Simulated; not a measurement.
**The AlP/GaP superlattice along [001]: levels across the interface**

Aim: core levels and layer-resolved states across the AlP/GaP superlattice along [001].

Program: an electronic-structure code. Level of theory: DFT, LDA, plane-wave PAW, default files, scalar-relativistic. Results are calculated unless marked as measured.

## (1) The structure

The cell holds 16 atoms: 4 Al, 8 P and 4 Ga. Its edges and angles: a = 3.854 Å, b = 3.854 Å, c = 21.804 Å, α = 90.0°, β = 90.0°, γ = 90.0°. It derives from AlP and GaP. How the cell was made: superlattice; lower half AlP; upper half GaP; 8 atomic planes a side; in-plane lattice 5.4505 Å as the cubic edge. The structure's axis is c.

## (2) Relaxing the atoms

Atoms near a foreign or missing neighbour move off the ideal sites, so they are relaxed first.

Input file input.yaml:

```yaml
crystal:
  lattice:
    - [3.8540855109, 0.0, 0.0]
    - [0.0, 3.8540855109, 0.0]
    - [0.0, 0.0, 21.8041]
  atoms:
    - { symbol: Al, position: [0.0, 0.0, 0.0] }
    - { symbol: P, position: [0.5, 0.0, 0.0625060195] }
    - { symbol: Al, position: [0.5, 0.5, 0.125012039] }
    - { symbol: P, position: [0.0, 0.5, 0.1875180585] }
    - { symbol: Al, position: [0.0, 0.0, 0.250024078] }
    - { symbol: P, position: [0.5, 0.0, 0.3125300976] }
    - { symbol: Al, position: [0.5, 0.5, 0.3750361171] }
    - { symbol: P, position: [0.0, 0.5, 0.4375421366] }
    - { symbol: Ga, position: [0.0, 0.0, 0.5000481561] }
    - { symbol: P, position: [0.5, 0.0, 0.5625421366] }
    - { symbol: Ga, position: [0.5, 0.5, 0.6250361171] }
    - { symbol: P, position: [0.0, 0.5, 0.6875300976] }
    - { symbol: Ga, position: [0.0, 0.0, 0.750024078] }
    - { symbol: P, position: [0.5, 0.0, 0.8125180585] }
    - { symbol: Ga, position: [0.5, 0.5, 0.875012039] }
    - { symbol: P, position: [0.0, 0.5, 0.9375060195] }
kpoints:
  mp_grid: { grid: [6, 6, 2] }
scf:
  occupations: { method: fermi_dirac, width: 0.02 }
  n_extra_bands: 16
hamiltonian:
  xc: lda
  pseudopotentials: { kind: paw }
output:
  forces: true
relax:
  f_tol: 0.03
  max_steps: 40
  cell: { fix: [a, b, angles] }
```

On the command line:

```sh
$ dft run input.yaml --threads 4 --pin off --max-ram 11264MiB --backend cpu --events-out ev --progress --plain --runs-dir out
```

Numbers of over 12 decimals in the logs are rounded to 6 here.

The log of the run:

```text
Warning: the atoms were moved onto the symmetric positions of the space group found under crystal.symmetry.tolerance 1.0e-5 (fractional; no operation is sought that the atoms, as they stand in a round, miss by more than twice it, and no atom is moved by as much as it), and the run uses the moved positions. Before a round's move an operation carried an atom to 2.63e-4 Å from where it should land, the largest such dist [...]
scf.n_extra_bands = 16 over 52 filled bands (N_el = 104.0): the run solves 68 bands
Engine: dft, x86_64-unknown-linux-gnu
Pseudopotentials: kind: paw
Pseudopotential: Al, paw, valence charge 3, recommended cutoff 420 eV (normal), Al.paw
Pseudopotential: P, paw, valence charge 5, recommended cutoff 420 eV (normal), P.paw
Pseudopotential: Ga, paw, valence charge 13, recommended cutoff 420 eV (normal), Ga.paw
Functional definition: SPW92
  exchange = slater_x
  correlation = pw_c
Crystal: 16 atoms, lattice volume = 323.878 Å³
Basis set: ecut = 420 eV, 6345 PW (Γ)
Bands: 68, of which v1, the nominal top of the filled ones, is band 52 counted from 1 (51 counted from 0)
Symmetry: 8 space group operations
Space group: P-4m2 (ITA 115), of the structure as read, at distance tolerance 6.9e-5 Å
k-points: 20 of 72
Non-local potential: Al, projectors of the file, l = 0: 2, l = 1: 2, l = 2: 1
Non-local potential: P, projectors of the file, l = 0: 2, l = 1: 2, l = 2: 2
Non-local potential: Ga, projectors of the file, l = 0: 2, l = 1: 2, l = 2: 3, l = 3: 1
PAW form: soft (Blöchl's): semilocal exchange-correlation on the pseudo side does not see the compensation charge
PAW frozen core: Al, regenerated for the run's functional, and the local potential with it (the file was generated under x = pbe(κ = 0.804, μ = 0.219515), c = pbe(β = 0.066725))
PAW frozen core: P, regenerated for the run's functional, and the local potential with it (the file was generated under x = pbe(κ = 0.804, μ = 0.219515), c = pbe(β = 0.066725))
PAW frozen core: Ga, regenerated for the run's functional, and the local potential with it (the file was generated under x = pbe(κ = 0.804, μ = 0.219515), c = pbe(β = 0.066725))
PAW one-centre angular grid: Al, 110 points (default); XC on 64 Gauss nodes
PAW one-centre angular grid: P, 110 points (default); XC on 64 Gauss nodes
PAW one-centre angular grid: Ga, 590 points (default); XC on 64 Gauss nodes
Initial density: superposition of atomic densities (neutral atoms: chi_scale 0, normalization atom), corrected by the library's trained network
Initial wavefunctions: pseudopotential atomic-orbital guess
Functional: x = slater, c = lda
SCF iter   1: F=—  HF=-22695.172951 eV  |F-HF|=—  |Δ(HF+E_count)|=         —  Δρ=5.61e-3  dr2=1.05e-1  ethr=1.77e-3  ⟨swp⟩=9.1  Hψ=6560  notcnv=0  defer=20
preconditioner: auto → Resta (q_TF=auto, 2.258 Å⁻¹)  ε∞=4.0  [insulator: Δε(μ)=1.257 eV  Ē_g=12.216 eV  σ=0.020 eV  W_gap=1.00  n_scr=58 (ndim 8)  ℏωp=21.0 eV  f_vac=0.000  D(μ)=0.00/eV (n_scr^D=0)  ε∞_Penn≈4.0]
SCF iter   2: F=—  HF=-22695.149511 eV  |F-HF|=—  |Δ(HF+E_count)|=   2.34e-2  Δρ=3.03e-3  dr2=2.87e-2  ethr=1.01e-4  ⟨swp⟩=2.4  Hψ=2172  notcnv=0  defer=163
SCF iter   3: F=—  HF=-22695.142478 eV  |F-HF|=—  |Δ(HF+E_count)|=   7.03e-3  Δρ=5.05e-4  dr2=7.83e-4  ethr=2.76e-5  ⟨swp⟩=2.3  Hψ=1903  notcnv=0  defer=170
SCF iter   4: F=—  HF=-22695.142208 eV  |F-HF|=—  |Δ(HF+E_count)|=   2.70e-4  Δρ=2.19e-4  dr2=1.26e-4  ethr=7.53e-7  ⟨swp⟩=2.0  Hψ=2254  notcnv=0  defer=170
SCF iter   5: F=—  HF=-22695.142158 eV  |F-HF|=—  |Δ(HF+E_count)|=   4.94e-5  Δρ=6.38e-5  dr2=1.70e-5  ethr=1.21e-7  ⟨swp⟩=2.0  Hψ=2139  notcnv=0  defer=170
SCF iter   6: F=—  HF=-22695.141993 eV  |F-HF|=—  |Δ(HF+E_count)|=   1.65e-4  Δρ=1.69e-5  dr2=1.24e-6  ethr=1.63e-8  ⟨swp⟩=2.6  Hψ=2113  notcnv=0  defer=170
SCF iter   7: F=-22695.141994 eV  HF=-22695.141994 eV  |F-HF|=1.14e-8  |Δ(HF+E_count)|=   3.30e-7  Δρ=2.71e-6  dr2=3.34e-8  ethr=9.62e-11  ⟨swp⟩=3.1  Hψ=5474  notcnv=0
SCF 1 converged in 7 iterations: F = -22695.141994 eV  dr2 = 3.34e-8
  greatest PAW one-centre occupation: 0.994 electrons in one spin orbital (limit 2), on the Ga atom at site 14 (counted from 0), in its partial waves of l = 2
relax step   1: F+E_penalty+E_count = -22695.14199358 eV  Δ(F+E_penalty+E_count) = +0.000e0 eV  max|allowed force component| = 7.206e-2 eV/Å  Δτ_max = 0.0000 Å  P = -1.767 GPa  Ω = 323.878 Å³  fix = [a, b, alpha, beta, gamma]  reactions: a -1.709, b -1.709 GPa  (7 SCF iters, dr2 threshold 1.00e-7 eV, accepted)
Crystal: 16 atoms, lattice volume = 319.737 Å³
Basis set: ecut = 420 eV, 6271 PW (Γ)
Initial density: handed on by an earlier stage of this run
Initial wavefunctions: those handed on with the density
iter 1 solved again at ethr=1.11e-5 eV; its pass at ethr=3.10e-3 eV (dr2=1.16e-2 eV) is discarded
SCF iter   1: F=—  HF=-22695.178587 eV  |F-HF|=—  |Δ(HF+E_count)|=         —  Δρ=2.35e-3  dr2=1.21e-2  ethr=1.11e-5  ⟨swp⟩=5.0  Hψ=7340  notcnv=0  defer=7
preconditioner: auto → Resta (q_TF=auto, 2.263 Å⁻¹)  ε∞=4.0  [insulator: Δε(μ)=1.225 eV  Ē_g=12.253 eV  σ=0.020 eV  W_gap=1.00  n_scr=58 (ndim 8)  ℏωp=21.2 eV  f_vac=0.000  D(μ)=0.00/eV (n_scr^D=0)  ε∞_Penn≈4.0]
SCF iter   2: F=—  HF=-22695.176333 eV  |F-HF|=—  |Δ(HF+E_count)|=   2.25e-3  Δρ=1.24e-3  dr2=3.21e-3  ethr=1.11e-5  ⟨swp⟩=1.9  Hψ=1425  notcnv=0
SCF iter   3: F=—  HF=-22695.175636 eV  |F-HF|=—  |Δ(HF+E_count)|=   6.97e-4  Δρ=1.47e-4  dr2=9.76e-5  ethr=3.08e-6  ⟨swp⟩=2.6  Hψ=2219  notcnv=0
SCF iter   4: F=—  HF=-22695.175479 eV  |F-HF|=—  |Δ(HF+E_count)|=   1.58e-4  Δρ=8.02e-5  dr2=1.33e-5  ethr=9.39e-8  ⟨swp⟩=2.1  Hψ=2386  notcnv=0
iter 5 did not close the SCF: its close was put off for the readings that it lacked (scf_convergence_deferred on its scf_iter line)
SCF iter   5: F=-22695.175464 eV  HF=-22695.175464 eV  |F-HF|=8.82e-8  |Δ(HF+E_count)|=   1.48e-5  Δρ=2.09e-5  dr2=1.32e-6  ethr=1.28e-8  ⟨swp⟩=2.0  Hψ=2389  notcnv=0
SCF iter   6: F=-22695.175464 eV  HF=-22695.175464 eV  |F-HF|=5.32e-9  |Δ(HF+E_count)|=   1.78e-7  Δρ=4.71e-6  dr2=6.44e-8  ethr=1.27e-9  ⟨swp⟩=3.0  Hψ=5073  notcnv=0
SCF 2 converged in 6 iterations: F = -22695.175464 eV  dr2 = 6.44e-8
relax step   2: F+E_penalty+E_count = -22695.17546388 eV  Δ(F+E_penalty+E_count) = -3.347e-2 eV  max|allowed force component| = 5.876e-3 eV/Å  Δτ_max = 0.0331 Å  P = -0.694 GPa  Ω = 319.737 Å³  energy of the carried Pulay correction = +1.168e-3 eV  fix = [a, b, alpha, beta, gamma]  reactions: a -0.949, b -0.949 GPa  (6 SCF iters, dr2 threshold 1.60e-6 eV, accepted)
Crystal: 16 atoms, lattice volume = 319.277 Å³
iter 1 solved again at ethr=4.51e-8 eV; its pass at ethr=3.10e-3 eV (dr2=4.69e-5 eV) is discarded
SCF iter   1: F=—  HF=-22695.175872 eV  |F-HF|=—  |Δ(HF+E_count)|=         —  Δρ=1.08e-4  dr2=4.79e-5  ethr=4.51e-8  ⟨swp⟩=3.5  Hψ=5773  notcnv=0
preconditioner: auto → Resta (q_TF=auto, 2.263 Å⁻¹)  ε∞=4.0  [insulator: Δε(μ)=1.199 eV  Ē_g=12.258 eV  σ=0.020 eV  W_gap=1.00  n_scr=58 (ndim 8)  ℏωp=21.2 eV  f_vac=0.000  D(μ)=0.00/eV (n_scr^D=0)  ε∞_Penn≈4.0]
SCF iter   2: F=—  HF=-22695.175861 eV  |F-HF|=—  |Δ(HF+E_count)|=   1.15e-5  Δρ=5.97e-5  dr2=1.45e-5  ethr=4.51e-8  ⟨swp⟩=1.2  Hψ=1397  notcnv=0
SCF iter   3: F=—  HF=-22695.175857 eV  |F-HF|=—  |Δ(HF+E_count)|=   3.79e-6  Δρ=1.09e-5  dr2=3.35e-7  ethr=1.40e-8  ⟨swp⟩=2.5  Hψ=2326  notcnv=0
SCF iter   4: F=—  HF=-22695.175857 eV  |F-HF|=—  |Δ(HF+E_count)|=   7.91e-8  Δρ=6.64e-6  dr2=1.11e-7  ethr=3.22e-10  ⟨swp⟩=2.0  Hψ=2451  notcnv=0
iter 5 did not close the SCF: its close was put off for the readings that it lacked (scf_convergence_deferred on its scf_iter line)
SCF iter   5: F=-22695.175857 eV  HF=-22695.175857 eV  |F-HF|=8.90e-9  |Δ(HF+E_count)|=   5.63e-8  Δρ=2.01e-6  dr2=1.21e-8  ethr=1.07e-10  ⟨swp⟩=2.2  Hψ=2204  notcnv=0
SCF iter   6: F=-22695.175857 eV  HF=-22695.175857 eV  |F-HF|=1.46e-11  |Δ(HF+E_count)|=  9.97e-10  Δρ=2.84e-7  dr2=2.61e-10  ethr=1.16e-11  ⟨swp⟩=2.9  Hψ=4329  notcnv=0
SCF 3 converged in 6 iterations: F = -22695.175857 eV  dr2 = 2.61e-10
relax step   3: F+E_penalty+E_count = -22695.17585683 eV  Δ(F+E_penalty+E_count) = -3.929e-4 eV  max|allowed force component| = 8.759e-4 eV/Å  Δτ_max = 0.0005 Å  P = -0.570 GPa  Ω = 319.277 Å³  energy of the carried Pulay correction = +1.298e-3 eV  fix = [a, b, alpha, beta, gamma]  reactions: a -0.857, b -0.857 GPa  (6 SCF iters, dr2 threshold 8.53e-8 eV, accepted)
Initial wavefunctions: pseudopotential atomic-orbital guess (no wavefunctions were taken with the density)
iter 1 solved again at ethr=5.76e-7 eV; its pass at ethr=3.10e-3 eV (dr2=5.99e-4 eV) is discarded
SCF iter   1: F=—  HF=-22695.174861 eV  |F-HF|=—  |Δ(HF+E_count)|=         —  Δρ=1.74e-5  dr2=1.30e-7  ethr=5.76e-7  ⟨swp⟩=4.3  Hψ=10846  notcnv=0
eigensolver tolerance schedule: the retry pair's looser diagonalisation over-reported the residual by 4624.23 of it (diagonalisation noise at 6.12 of the residual, at the tolerance the schedule requests for it); recorded, not acted on — ethr = c·dr2/N_el stays at c = 1.0e-1
preconditioner: auto → Resta (q_TF=auto, 2.263 Å⁻¹)  ε∞=4.0  [insulator: Δε(μ)=1.197 eV  Ē_g=12.257 eV  σ=0.020 eV  W_gap=1.00  n_scr=58 (ndim 8)  ℏωp=21.2 eV  f_vac=0.000  D(μ)=0.00/eV (n_scr^D=0)  ε∞_Penn≈4.0]
SCF iter   2: F=—  HF=-22695.174741 eV  |F-HF|=—  |Δ(HF+E_count)|=   1.20e-4  Δρ=1.09e-5  dr2=9.31e-8  ethr=1.25e-10  ⟨swp⟩=3.6  Hψ=3021  notcnv=0
SCF iter   3: F=—  HF=-22695.174741 eV  |F-HF|=—  |Δ(HF+E_count)|=   6.46e-8  Δρ=2.55e-6  dr2=2.54e-9  ethr=8.95e-11  ⟨swp⟩=2.0  Hψ=1989  notcnv=0
SCF iter   4: F=—  HF=-22695.174741 eV  |F-HF|=—  |Δ(HF+E_count)|=   2.98e-9  Δρ=2.13e-7  dr2=1.12e-10  ethr=2.44e-12  ⟨swp⟩=2.0  Hψ=2434  notcnv=0
iter 5 did not close the SCF: its close was put off for the readings that it lacked (scf_convergence_deferred on its scf_iter line)
SCF iter   5: F=-22695.174741 eV  HF=-22695.174741 eV  |F-HF|=7.28e-11  |Δ(HF+E_count)|=  1.35e-10  Δρ=1.17e-7  dr2=9.63e-12  ethr=1.00e-12  ⟨swp⟩=1.3  Hψ=1394  notcnv=0
SCF iter   6: F=-22695.174741 eV  HF=-22695.174741 eV  |F-HF|=1.09e-11  |Δ(HF+E_count)|=  5.09e-11  Δρ=2.72e-8  dr2=7.73e-13  ethr=1.00e-12  ⟨swp⟩=3.0  Hψ=4149  notcnv=0
SCF 4 converged in 6 iterations: F = -22695.174741 eV  dr2 = 7.73e-13
relax step   4: F+E_penalty+E_count = -22695.17474078 eV  Δ(F+E_penalty+E_count) = +1.116e-3 eV  max|allowed force component| = 8.719e-4 eV/Å  Δτ_max = 0.0000 Å  P = -0.574 GPa  Ω = 319.277 Å³  fix = [a, b, alpha, beta, gamma]  reactions: a -0.859, b -0.859 GPa  stress off target by 3.95e-3 GPa on what of the cell is left free  SCF on the basis re-selected at this cell (its energy is not comparable with the rows above)  (6 SCF iters)
basis re-selected at this cell: Δ(F+E_penalty+E_count) = +1.116e-3 eV, ΔP = -0.004 GPa vs the last step (what re-selecting the basis moved, of the pressure what is left beyond the Pulay correction that the steps carried, after the strain that the cell walked since its last selection, with what the two solves' SCF thresholds leave and, on support functions, any second-order correction that the steps lacked; it is no measure of the basis error at this ecutwfc). The dense FFT grid was sized anew with the basis: this SCF ran on 27×27×144 points, the steps before it on 27×27×150, so part of this shift can come from that change (see relax.cell in the input reference). [rest of the remark cut]
SCF converged after 6 iterations
Free energy (F): -22695.174741 eV
Harris-Foulkes:  -22695.174741 eV  (|F-HF|=1.09e-11)
Internal energy: -22695.174741 eV  (E = F + TS)
E sigma→0 (E₀):  -22695.174741 eV
Fermi energy:    6.713396 eV
--- Per-component energies (eV) ---
  E_band       = -259.389199
  E_kinetic    = 1127.164813
  E_local      = -18705.721967  (includes V_loc(G=0)·N_el)
  E_nonlocal   = 2035.226084
  E_hartree    = 8932.741564
  E_xc         = -925.348545
  E_vxc        = -842.852840  (∫ρ·V_xc dr)
  E_paw        = -13746.014213  (= ΣΔE_a)
  E_vpaw       = -1738.687990  (= ΣTr[D̂ρ^β])
  E_aug_tail   = -0.000482  (compensation charges beyond the density's cutoff)
  E_ewald      = -1421.297591
  E_core_change = 8.075598  (= ΣΔE_core)
  E_smearing   = -0.000000  (= −TS)
  E_closure    = 0.000000  (closes the sum)
  Σ components = -22695.174741   (vs F -22695.174741, Δ=0.00e0)
--- Forces (eV/Å), atoms counted from 1 ---
  atom   1  Al    -0.00000000    -0.00000000    -0.00087190
  atom   2  P      0.00000000     0.00000000    -0.00052011
  atom   3  Al    -0.00000000    -0.00000000     0.00065041
  atom   4  P      0.00000000     0.00000000    -0.00000000
  atom   5  Al    -0.00000000    -0.00000000    -0.00065041
  atom   6  P      0.00000000     0.00000000     0.00052011
  atom   7  Al    -0.00000000    -0.00000000     0.00087190
  atom   8  P      0.00000000     0.00000000     0.00035905
  atom   9  Ga    -0.00000000    -0.00000000    -0.00050410
  atom  10  P      0.00000000     0.00000000     0.00027912
  atom  11  Ga    -0.00000000    -0.00000000    -0.00027467
  atom  12  P      0.00000000     0.00000000    -0.00000000
  atom  13  Ga    -0.00000000    -0.00000000     0.00027467
  atom  14  P      0.00000000     0.00000000    -0.00027912
  atom  15  Ga    -0.00000000    -0.00000000     0.00050410
  atom  16  P      0.00000000     0.00000000    -0.00035905
  max |Σ_I F_I| component: 9.56e-17 eV/Å
--- Stress (GPa, compression-positive) ---
       -0.858812       0.000000       0.000000
        0.000000      -0.858812       0.000000
        0.000000       0.000000      -0.003946
  P = ⅓ Tr σ = -0.5739 GPa (-5.739 kbar)
--- Relaxed structure (3 steps of the walk, 3 accepted, 1 SCFs on fresh bases) ---
  F+E_penalty+E_count = -22695.17474078 eV   max|allowed force component| = 8.719e-4 eV/Å   (the final SCF, on the basis selected at the relaxed cell)
  cell:  # Å, volume = 319.2775 Å³
    - [3.8540855109, 0, 0]
    - [0, 3.8540855109, 0]
    - [0, 0, 21.494412]
  atoms:
    - { symbol: Al, position: [2.0781556749956367e-19, 0, -0.00131744] }
    - { symbol: P, position: [0.5, 0, 0.061592] }
    - { symbol: Al, position: [0.5, 0.5, 0.124553] }
    - { symbol: P, position: [0, 0.5, 0.187524] }
    - { symbol: Al, position: [0, 0, 0.250495] }
    - { symbol: P, position: [0.5, 0, 0.313456] }
    - { symbol: Al, position: [0.5, 0.5, 0.376366] }
    - { symbol: P, position: [-2.40740362282707e-19, 0.5, 0.439075] }
    - { symbol: Ga, position: [-2.1134676958504282e-19, 0, 0.501388] }
    - { symbol: P, position: [0.5, 0, 0.563468] }
    - { symbol: Ga, position: [0.5, 0.5, 0.625487] }
    - { symbol: P, position: [0, 0.5, 0.687524] }
    - { symbol: Ga, position: [0, 0, 0.749562] }
    - { symbol: P, position: [0.5, 0, 0.811580] }
    - { symbol: Ga, position: [0.5, 0.5, 0.873660] }
    - { symbol: P, position: [2.407403622827055e-19, 0.5, 0.935973] }
```

Elapsed: 16 s, on 4 threads of Intel Xeon 6975P-C (Granite Rapids), shared host; peak memory 0.97 GiB.

Relaxation path:

```csv
step,energy less that of the first step (eV),largest force component (eV/Å),pressure (GPa),volume (Å³)
1,0.0000,0.0721,-1.77,323.88
2,-0.0335,0.0059,-0.69,319.74
3,-0.0339,0.0009,-0.57,319.28
4*,-0.0327,0.0009,-0.57,319.28
```

Relaxation steps marked * repeat the geometry before them on a plane-wave basis chosen anew for their cell, so energy and pressure can jump there.

The run keeps the 8 symmetry operations that it works with, so distortions that break them were not tested.

```csv
cell as run,before,after,change
a (Å),3.854,3.854,+0.0 %
b (Å),3.854,3.854,+0.0 %
c (Å),21.804,21.494,-1.4 %
volume (Å³/atom),20.24,19.95,-1.4 %
```

The atoms that moved most (Å, as changes of fractional coordinates times the final cell):

```csv
atom,dx,dy,dz,length
P16,0.000,0.000,-0.033,0.033
P8,0.000,0.000,0.033,0.033
Ga15,0.000,0.000,-0.029,0.029
Ga9,0.000,0.000,0.029,0.029
Al7,0.000,0.000,0.029,0.029
Al1,0.000,0.000,-0.028,0.028
P14,0.000,0.000,-0.020,0.020
P6,0.000,0.000,0.020,0.020
```

This step gave:

```
free energy         : -22695.1747 eV
Fermi energy        : 6.713 eV
gap by band count   : 1.197 eV
symmetry operations : 8
pressure            : -0.5739 GPa
```

The relaxation ends with a largest force component of 8.7e-4 eV/Å.

[end of part 1 of 3]

[Logs are printed without paths, hosts, clocks, repeated set-up lines and the standing remarks that a program may print on its own settings, such as how far it seeks lower states.]

[Hosts, paths, dates, database ids (printed as entryN), source tags and the programs' standing remarks are cut or masked in the printed files.]

[Maps of the electrostatic potential energy from the program leave out the sawtooth potential of an applied field or a dipole correction, so their vacuum need not be flat; work functions include it.]
